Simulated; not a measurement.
**Si3NiP4: unfolded bands**

Aim: the bands of Si3NiP4 unfolded onto the small cell's zone, to see what the superstructure does to them.

Main program and level: unnamed code; DFT, LDA, plane-wave PAW, default files, scalar-relativistic.

## (1) The starting structure

It takes space group I-42m (No. 121, tetragonal). Conventional cell: a = 5.160 Å, b = 5.160 Å, c = 10.350 Å, α = 90.00°, β = 90.00°, γ = 90.00°. Nearest to Ni lie 4 P at 2.16 Å. Nearest to P lie 1 Ni at 2.16 Å and 3 Si at 2.24 to 2.28 Å. Nearest to Si lie 4 P at 2.28 Å. Si has 4 P at 2.24 Å nearest. Farther neighbours are not listed.

## (2) Unfolding onto the small cell

The supercell folds the bands of 4 small cells together. Projecting each state on the small cell's wave vectors undoes that and gives the initial-state part of what angle-resolved photoemission maps, without matrix elements.

Contents of input.yaml:

```yaml
crystal:
  lattice:
    - [-2.5799, 2.5799, 5.175]
    - [2.5799, -2.5799, 5.175]
    - [2.5799, 2.5799, -5.175]
  atoms:
    - { symbol: Ni, position: [0.0, 0.0, 0.0], spin: 1.0 }
    - { symbol: P, position: [0.3614, 0.3614, 0.4856] }
    - { symbol: P, position: [0.1242, 0.6386, 0.0] }
    - { symbol: P, position: [0.8758, 0.8758, 0.5144] }
    - { symbol: P, position: [0.6386, 0.1242, 0.0] }
    - { symbol: Si, position: [0.75, 0.25, 0.5] }
    - { symbol: Si, position: [0.25, 0.75, 0.5] }
    - { symbol: Si, position: [0.5, 0.5, 0.0] }
magnetization:
  spin_polarized: true
kpoints:
  mp_grid: { grid: [8, 8, 8] }
  band_path:
    path:
      - [[0.0, 0.0, 0.0], [0.0, 0.0, 0.5], [0.25, 0.25, 0.25], [0.0, 0.5, 0.0], [0.0, 0.0, 0.0], [0.5, 0.5, -0.5], [0.312133, 0.687867, -0.312133]]
      - [[-0.312133, 0.312133, 0.312133], [0.0, 0.0, 0.0]]
      - [[0.0, 0.0, 0.5], [-0.124267, 0.124267, 0.5]]
      - [[0.5, 0.5, -0.124267], [0.5, 0.5, -0.5]]
    npoints: 5
scf:
  occupations: { method: fermi_dirac, width: 0.02 }
  n_extra_bands: 10
hamiltonian:
  xc: lda
  pseudopotentials: { kind: paw }
output:
  forces: true
  stress: true
  dos:
    projected: true
    de: 0.05
    e_range: [-30, 12]
    nscf_kmesh: { grid: [10, 10, 10] }
  fatbands: true
  eigenstates:
    kpoints:
      - [0.0, 0.0, 0.0]
      - [0.08349683, 0.08349683, -0.08349683]
      - [0.16699367, 0.16699367, -0.16699367]
      - [0.2504905, 0.2504905, -0.2504905]
      - [0.33398733, 0.33398733, -0.33398733]
      - [0.41748417, 0.41748417, -0.41748417]
      # [... 46 more points ...]
      - [-0.08128967, 0.08521367, 0.08128967]
      - [-0.03966383, 0.04358783, 0.03966383]
    e_range: [-9.0, 7.0]
    unfold: { supercell_matrix: [[1, -2, 1], [1, 0, 1], [-2, 1, 0]] }
```

Command:

```
$ dft run input.yaml --threads 4 --pin off --max-ram 8192MiB --backend cpu --events-out ev --progress --plain --runs-dir out
```

Numbers of over 12 decimals in the logs are rounded to 6 here.

Log:

```text
scf.n_extra_bands = 10 over 25 filled bands (N_el = 50.0): the run solves 35 bands
Engine: dft, x86_64-unknown-linux-gnu
Pseudopotentials: kind: paw
Pseudopotential: Ni, paw, valence charge 18, recommended cutoff 420 eV (normal), Ni.paw
Pseudopotential: P, paw, valence charge 5, recommended cutoff 420 eV (normal), P.paw
Pseudopotential: Si, paw, valence charge 4, recommended cutoff 420 eV (normal), Si.paw
Functional definition: SPW92
  exchange = slater_x
  correlation = pw_c
Crystal: 8 atoms, lattice volume = 137.777 Å³
Basis set: ecut = 420 eV, 2705 PW (Γ)
Bands: 35, of which v1, the nominal top of the filled ones, is band 25 counted from 1 (24 counted from 0)
Symmetry: 8 space group operations
Space group: I-42m (ITA 121), of the structure as read, at distance tolerance 5.2e-5 Å
Magnetic group: BNS 121.327 (UNI 987), of the structure as read, at distance tolerance 5.2e-5 Å
k-points: 59 of 512 (time reversal used)
Non-local potential: Ni, projectors of the file, l = 0: 3, l = 1: 2, l = 2: 3, l = 3: 1
Non-local potential: P, projectors of the file, l = 0: 2, l = 1: 2, l = 2: 2
Non-local potential: Si, projectors of the file, l = 0: 2, l = 1: 2, l = 2: 2
PAW form: soft (Blöchl's): semilocal exchange-correlation on the pseudo side does not see the compensation charge
PAW frozen core: Ni, regenerated for the run's functional, and the local potential with it (the file was generated under x = pbe(κ = 0.804, μ = 0.219515), c = pbe(β = 0.066725))
PAW frozen core: P, regenerated for the run's functional, and the local potential with it (the file was generated under x = pbe(κ = 0.804, μ = 0.219515), c = pbe(β = 0.066725))
PAW frozen core: Si, regenerated for the run's functional, and the local potential with it (the file was generated under x = pbe(κ = 0.804, μ = 0.219515), c = pbe(β = 0.066725))
PAW one-centre angular grid: Ni, 590 points (default); XC on 64 Gauss nodes
PAW one-centre angular grid: P, 110 points (default); XC on 64 Gauss nodes
PAW one-centre angular grid: Si, 110 points (default); XC on 64 Gauss nodes
Initial density: superposition of atomic densities (chi_scale 0.1, normalization cell)
Starting moments: Σ|m| = 1 μB on 1 of 8 sites
Initial wavefunctions: pseudopotential atomic-orbital guess
Functional: x = slater, c = lda
SCF iter   1: F=—  HF=-10504.193258 eV  |F-HF|=—  |Δ(HF+E_count)|=         —  Δρ=4.71e-2 (↑4.09e-2 ↓4.71e-2)  dr2=4.42e0  dr2_m=1.66e0  M=0.000 μB ∫|m|=0.167 μB  β_m=0.30  ethr=3.10e-3  ⟨swp⟩=9.5  Hψ=23562  notcnv=0  defer=1
Mixer restart at iter 1: flushing history
preconditioner: auto → Resta (q_TF=auto, 2.304 Å⁻¹)  ε∞=6.8  [insulator: Δε(μ)=0.496 eV  Ē_g=8.535 eV  σ=0.020 eV  W_gap=1.00  n_scr=30 (ndim 8)  ℏωp=20.5 eV  f_vac=0.000  D(μ)=0.00/eV (n_scr^D=0)  ε∞_Penn≈6.8]
spin=Collinear: Resta preconditioning applied to the charge; magnetization (m = ρ↑ − ρ↓) channel mixes plain (no charge-response kernel on spin).
SCF iter   2: F=—  HF=-10504.641533 eV  |F-HF|=—  |Δ(HF+E_count)|=   4.48e-1  Δρ=3.70e-2 (↑2.76e-2 ↓3.70e-2)  dr2=2.83e0  dr2_m=8.74e-1  M=0.000 μB ∫|m|=0.133 μB  β_m=0.65  ethr=3.10e-3  ⟨swp⟩=2.0  Hψ=5868  notcnv=0  defer=371
SCF iter   3: F=—  HF=-10505.778288 eV  |F-HF|=—  |Δ(HF+E_count)|=    1.14e0  Δρ=2.48e-2 (↑2.48e-2 ↓2.43e-2)  dr2=2.03e0  dr2_m=1.95e-4  M=-0.000 μB ∫|m|=0.015 μB  β_m=0.48  ethr=3.10e-3  ⟨swp⟩=5.0  Hψ=10359  notcnv=0  defer=380
SCF iter   4: F=—  HF=-10505.583441 eV  |F-HF|=—  |Δ(HF+E_count)|=   1.95e-1  Δρ=4.72e-3 (↑4.44e-3 ↓4.72e-3)  dr2=1.43e-1  dr2_m=1.65e-4  M=-0.000 μB ∫|m|=0.012 μB  β_m=0.51  ethr=3.10e-3  ⟨swp⟩=2.2  Hψ=6932  notcnv=0  defer=372
SCF iter   5: F=—  HF=-10505.553870 eV  |F-HF|=—  |Δ(HF+E_count)|=   2.96e-2  Δρ=1.85e-3 (↑1.85e-3 ↓1.55e-3)  dr2=9.45e-3  dr2_m=4.29e-5  M=-0.000 μB ∫|m|=0.004 μB  β_m=0.75  ethr=2.86e-4  ⟨swp⟩=2.3  Hψ=6531  notcnv=0  defer=382
SCF iter   6: F=—  HF=-10505.558688 eV  |F-HF|=—  |Δ(HF+E_count)|=   4.82e-3  Δρ=1.97e-3 (↑1.97e-3 ↓1.93e-3)  dr2=1.55e-2  dr2_m=1.70e-6  M=-0.000 μB ∫|m|=0.001 μB  β_m=0.75  ethr=1.89e-5  ⟨swp⟩=2.2  Hψ=6031  notcnv=0  defer=382
SCF iter   7: F=—  HF=-10505.559864 eV  |F-HF|=—  |Δ(HF+E_count)|=   1.18e-3  Δρ=5.74e-4 (↑5.74e-4 ↓5.25e-4)  dr2=1.18e-3  dr2_m=8.10e-7  M=0.000 μB ∫|m|=0.001 μB  β_m=0.67  ethr=1.89e-5  ⟨swp⟩=2.0  Hψ=5767  notcnv=0  defer=382
SCF iter   8: F=—  HF=-10505.559785 eV  |F-HF|=—  |Δ(HF+E_count)|=   7.89e-5  Δρ=6.23e-5 (↑6.23e-5 ↓6.23e-5)  dr2=1.53e-5  dr2_m=1.04e-8  M=-0.000 μB ∫|m|=0.000 μB  β_m=0.84  ethr=2.36e-6  ⟨swp⟩=2.1  Hψ=6557  notcnv=0  defer=382
SCF iter   9: F=—  HF=-10505.559788 eV  |F-HF|=—  |Δ(HF+E_count)|=   3.40e-6  Δρ=1.29e-5 (↑7.84e-6 ↓1.29e-5)  dr2=6.31e-7  dr2_m=1.50e-8  M=0.000 μB ∫|m|=0.000 μB  β_m=0.86  ethr=3.06e-8  ⟨swp⟩=3.0  Hψ=6627  notcnv=0  defer=382
SCF iter  10: F=—  HF=-10505.559788 eV  |F-HF|=—  |Δ(HF+E_count)|=   5.42e-8  Δρ=6.05e-6 (↑6.05e-6 ↓3.60e-6)  dr2=1.14e-7  dr2_m=2.15e-9  M=0.000 μB ∫|m|=0.000 μB  β_m=0.93  ethr=1.26e-9  ⟨swp⟩=2.4  Hψ=6346  notcnv=0  defer=382
SCF iter  11: F=—  HF=-10505.559788 eV  |F-HF|=—  |Δ(HF+E_count)|=   2.21e-8  Δρ=1.05e-6 (↑1.05e-6 ↓3.77e-7)  dr2=2.45e-9  dr2_m=2.27e-10  M=-0.000 μB ∫|m|=0.000 μB  β_m=0.95  ethr=2.28e-10  ⟨swp⟩=2.0  Hψ=5095  notcnv=0  defer=382
SCF iter  12: F=-10505.559788 eV  HF=-10505.559788 eV  |F-HF|=4.75e-10  |Δ(HF+E_count)|=  4.87e-10  Δρ=3.52e-7 (↑2.30e-7 ↓3.52e-7)  dr2=4.62e-10  dr2_m=5.17e-12  M=-0.000 μB ∫|m|=0.000 μB  ethr=4.91e-12  ⟨swp⟩=10.5  Hψ=21881  notcnv=0
SCF 1 converged in 12 iterations: F = -10505.559788 eV  dr2 = 4.62e-10
  greatest PAW one-centre occupation: 1.002 electrons in one spin orbital (limit 2), on the Ni atom at site 0 (counted from 0), in its partial waves of l = 1
WARN: the starting moments were not kept: the SCF closed with an absolute magnetisation of 1.3e-6 μB, where they sum to 1 μB in size (1 site). That is at most 0.1 of that sum. Measured as dr2_m measures the in/out step, that magnetisation stands 1.5e-12 eV from none, at or under the dr2_threshold of 1.0e-7 eV: it is no larger than a step whose dr2_m would equal this threshold. The system may hold no moment; this SCF  [...]
NSCF: frozen V_eff on 49 k-points
NSCF: frozen V_eff on 102 k-points
[...]
SCF converged after 12 iterations
Magnetization: -0.0000 μB (25.0000 up, 25.0000 down)
Absolute magnetization: 0.0000 μB (∫|ρ↑−ρ↓|, with the PAW one-centre terms)
Spin contamination: 0.0000 ħ² per cell (⟨S²⟩ above its minimum at these occupations)
Per-site moments (μB) at R_I (Å): [(-6.304216747962478e-7, 0.889107), (3.455277744236033e-8, 0.889107), (3.455277740788938e-8, 0.889107), (3.4552777236252024e-8, 0.889107), (3.4552777332159964e-8, 0.889107), (5.1078128152189975e-9, 0.938859), (5.10781282359734e-9, 0.938859), (1.8121422553740196e-9, 0.925065)]
Free energy (F): -10505.559788 eV
Harris-Foulkes:  -10505.559788 eV  (|F-HF|=4.75e-10)
Internal energy: -10505.559785 eV  (E = F + TS)
E sigma→0 (E₀):  -10505.559787 eV
Entropy (-TS):   -0.000003 eV (-0.000 meV/atom)
Fermi energy:    8.757618 eV
--- Per-component energies (eV) ---
  E_band       = -388.311502
  E_kinetic    = 698.571550
  E_local      = -6228.100612  (includes V_loc(G=0)·N_el)
  E_nonlocal   = 858.280795
  E_hartree    = 2676.078760
  E_xc         = -498.767632
  E_vxc        = -501.015860  (∫ρ·V_xc dr)
  E_paw        = -5182.024692  (= ΣΔE_a)
  E_vpaw       = -568.207398  (= ΣTr[D̂ρ^β])
  E_aug_tail   = 0.000434  (compensation charges beyond the density's cutoff)
  E_ewald      = -2830.754907
  E_core_change = 1.156519  (= ΣΔE_core)
  E_smearing   = -0.000003  (= −TS)
  E_closure    = 0.000000  (closes the sum)
  Σ components = -10505.559788   (vs F -10505.559788, Δ=0.00e0)
--- Forces (eV/Å), atoms counted from 1 ---
  atom   1  Ni     0.00000000    -0.00000000    -0.00000000
  atom   2  P     -0.22624711    -0.22624711    -0.13442952
  atom   3  P      0.22624711    -0.22624711     0.13442952
  atom   4  P      0.22624711     0.22624711    -0.13442952
  atom   5  P     -0.22624711     0.22624711     0.13442952
  atom   6  Si     0.00000000     0.00000000    -0.00000000
  atom   7  Si     0.00000000     0.00000000    -0.00000000
  atom   8  Si     0.00000000    -0.00000000    -0.00000000
  max |Σ_I F_I| component: 1.21e-16 eV/Å
--- Stress (GPa, compression-positive) ---
       -2.142132       0.000000      -0.000000
        0.000000      -2.142132       0.000000
       -0.000000       0.000000      -2.213823
  P = ⅓ Tr σ = -2.1660 GPa (-21.660 kbar)
--- Band table (eV; the first three rows and the last of 118) ---
  k-point 0 ↑: bands = [... 21 lower, 6.9634, 8.1970, 8.6151, 8.6151, 9.1149, 9.3011, 10.7621, 10.7621, ... 6 higher]
  k-point 1 ↑: bands = [... 21 lower, 6.9783, 7.7995, 8.0477, 8.5789, 9.1522, 10.1326, 10.7971, 10.9209, ... 6 higher]
  k-point 2 ↑: bands = [... 21 lower, 7.0101, 7.2472, 7.5596, 8.5055, 9.3964, 10.6292, 10.8380, 11.1321, ... 6 higher]
  k-point 58 ↓: bands = [... 21 lower, 6.3769, 7.5892, 7.5892, 7.6787, 8.9091, 9.0053, 9.0053, 9.2237, ... 6 higher]
```

Elapsed: 30 s, on 4 threads of Intel Xeon 6975P-C (Granite Rapids), shared host; peak memory 0.84 GiB; 1.9 min of CPU time.

Reading the cycles: dr2 is the Hartree energy of the density residual (eV), the measure of convergence; HF is the Harris–Foulkes estimate of the energy, which meets the free energy F at convergence.

Numbers from this step:

```yaml
free_energy: -10505.5598 eV
fermi_energy: 8.758 eV
symmetry_operations: 8
pressure: -2.166 GPa
gap_on_the_k_mesh: 0.2935 eV
zero_of_energy: valence-band maximum
share_of_occupied_states_in_no_projected_shell: 0.0191 of the occupied states in the window
gap_on_the_path: 0.294 eV
least_direct_gap_on_the_path: 0.4999 eV
valence_top_on_path: 0 eV
```

A(k,E), total, spin up over k along the path and E. Zero: valence-band maximum.

Ten even steps from '_' (0.01 eV⁻¹) to '@' (3.14 eV⁻¹), each cell a mean:
```
__--::..________....__..::--::..__....::--::::..::----..____
::++..__________....____..::====::--====------..::::....____
@@--......______..______::----++@@%%--....::::--::..__::____
--::..__....__..____..::::..::::==----::............__::..__
....::..::..__..__..::..____....................________::__
::..::::::::--::::..__________..::............__________::--
--....::::::::..____________....----..____________________::
----..____..::..________......--------::::::::..________..::
__::--::::..____......::....::::__......::......::........__
......____............::::::................................
............................................................
::::::........__________........::::..........____________..
++++==--::..::........::::--==++++++======++++--....__....::
..::----------::::::::....::--::....::......::--::..__....--
____::----------::........::::______....______..::::..__::--
________......::........::..__________..________::::--====..
______..____....::....::..____________..________..::----....
______........__..--::..________________..______..::::..__..
________________............________________________________
________________________..______________..__________________
____________________....________________....____..__________
__________..______....____________________............______
```
Columns: k along the path (Å⁻¹) from 0 to 5.46 (not evenly spaced); rows upwards: E (eV) from -8.56 to 3.73.

A(k,E), total, spin dn over k along the path and E. Zero: valence-band maximum.

Ten even steps from '_' (0.01 eV⁻¹) to '@' (3.14 eV⁻¹), each cell a mean:
```
__--::..________....__..::--::..__....::--::::..::----..____
::++..__________....____..::====::--====------..::::....____
@@--......______..______::----++@@%%--....::::--::..__::____
--::..__....__..____..::::..::::==----::............__::..__
....::..::..__..__..::..____....................________::__
::..::::::::--::::..__________..::............__________::--
--....::::::::..____________....----..____________________::
----..____..::..________......--------::::::::..________..::
__::--::::..____......::....::::__......::......::........__
......____............::::::................................
............................................................
::::::........__________........::::..........____________..
++++==--::..::........::::--==++++++======++++--....__....::
..::----------::::::::....::--::....::......::--::..__....--
____::----------::........::::______....______..::::..__::--
________......::........::..__________..________::::--====..
______..____....::....::..____________..________..::----....
______........__..--::..________________..______..::::..__..
________________............________________________________
________________________..______________..__________________
____________________....________________....____..__________
__________..______....____________________............______
```
Columns: k along the path (Å⁻¹) from 0 to 5.46 (not evenly spaced); rows upwards: E (eV) from -8.56 to 3.73.

The electronic bands at the labelled points (eV, zero at the valence-band maximum; # counts the bands kept):

| point | up #19 | up #20 | up #21 | up #22 | down #19 | down #20 | down #21 | down #22 |
| --- | --- | --- | --- | --- | --- | --- | --- | --- |
| Γ | 0.00 | 0.00 | 0.50 | 0.69 | 0.00 | 0.00 | 0.50 | 0.69 |
| 0.60 of the way | -1.01 | -0.14 | 0.92 | 1.80 | -1.01 | -0.14 | 0.92 | 1.80 |
| X | -0.40 | -0.31 | 0.69 | 1.35 | -0.40 | -0.31 | 0.69 | 1.35 |
| 0.60 of the way | -0.44 | -0.36 | 1.01 | 1.35 | -0.44 | -0.36 | 1.01 | 1.35 |
| P | -0.42 | -0.42 | 1.27 | 1.27 | -0.42 | -0.42 | 1.27 | 1.27 |
| 0.60 of the way | -1.03 | -0.83 | 1.68 | 1.72 | -1.03 | -0.83 | 1.68 | 1.72 |
| N | -1.28 | -0.71 | 1.73 | 1.94 | -1.28 | -0.71 | 1.73 | 1.94 |
| 0.60 of the way | -0.68 | -0.26 | 0.97 | 1.51 | -0.68 | -0.26 | 0.97 | 1.51 |
| Γ | 0.00 | 0.00 | 0.50 | 0.69 | 0.00 | 0.00 | 0.50 | 0.69 |
| 0.40 of the way | -0.56 | -0.56 | 0.33 | 0.98 | -0.56 | -0.56 | 0.33 | 0.98 |
| M | -1.03 | -0.94 | 0.29 | 0.39 | -1.03 | -0.94 | 0.29 | 0.39 |
| 0.40 of the way | -1.06 | -0.97 | 0.34 | 0.78 | -1.06 | -0.97 | 0.34 | 0.78 |
| S | -0.83 | -0.78 | 0.50 | 1.89 | -0.83 | -0.78 | 0.50 | 1.89 |
| jump to S0 | -0.83 | -0.78 | 0.50 | 1.89 | -0.83 | -0.78 | 0.50 | 1.89 |
| 0.60 of the way | -0.75 | -0.61 | 1.30 | 1.57 | -0.75 | -0.61 | 1.30 | 1.57 |
| Γ | 0.00 | 0.00 | 0.50 | 0.69 | 0.00 | 0.00 | 0.50 | 0.69 |
| jump to X | -0.40 | -0.31 | 0.69 | 1.35 | -0.40 | -0.31 | 0.69 | 1.35 |
| 0.40 of the way | -0.41 | -0.34 | 0.71 | 1.55 | -0.41 | -0.34 | 0.71 | 1.55 |
| R | -0.64 | -0.47 | 0.94 | 1.84 | -0.64 | -0.47 | 0.94 | 1.84 |
| jump to G | -0.64 | -0.47 | 0.94 | 1.84 | -0.64 | -0.47 | 0.94 | 1.84 |
| 0.60 of the way | -1.09 | -0.95 | 0.72 | 0.79 | -1.09 | -0.95 | 0.72 | 0.79 |
| M | -1.03 | -0.94 | 0.29 | 0.39 | -1.03 | -0.94 | 0.29 | 0.39 |

Of the projections kept (Ni s, Ni d, P s, P p, Si s, Si p, not projected), the largest for each band there; the rest of the weight can lie on other orbitals:

| point | up #19 | up #20 | up #21 | up #22 | down #19 | down #20 | down #21 | down #22 |
| --- | --- | --- | --- | --- | --- | --- | --- | --- |
| Γ | P p 0.49 | P p 0.49 | Si p 0.36 | P p 0.30 | P p 0.49 | P p 0.49 | Si p 0.36 | P p 0.30 |
| X | P p 0.57 | Ni d 0.44 | P s 0.29 | Si p 0.37 | P p 0.57 | Ni d 0.44 | P s 0.29 | Si p 0.37 |
| P | P p 0.42 | P p 0.42 | Si p 0.27 | Si p 0.27 | P p 0.42 | P p 0.42 | Si p 0.27 | Si p 0.27 |
| N | Ni d 0.63 | Ni d 0.45 | Si p 0.55 | P p 0.37 | Ni d 0.63 | Ni d 0.45 | Si p 0.55 | P p 0.37 |
| Γ | P p 0.49 | P p 0.49 | Si p 0.36 | P p 0.30 | P p 0.49 | P p 0.49 | Si p 0.36 | P p 0.30 |
| M | P p 0.46 | Ni d 0.59 | Si p 0.47 | Si p 0.45 | P p 0.46 | Ni d 0.59 | Si p 0.47 | Si p 0.45 |

(Part 1 of 2 ends here.)

[Logs are printed without paths, hosts, clocks, repeated set-up lines and the standing remarks that a program may print on its own settings, such as how far it seeks lower states.]

[Hosts, paths, dates, database ids (printed as entryN), source tags and the programs' standing remarks are cut or masked in the printed files.]

[Maps of the electrostatic potential energy from the program leave out the sawtooth potential of an applied field or a dipole correction, so their vacuum need not be flat; work functions include it.]
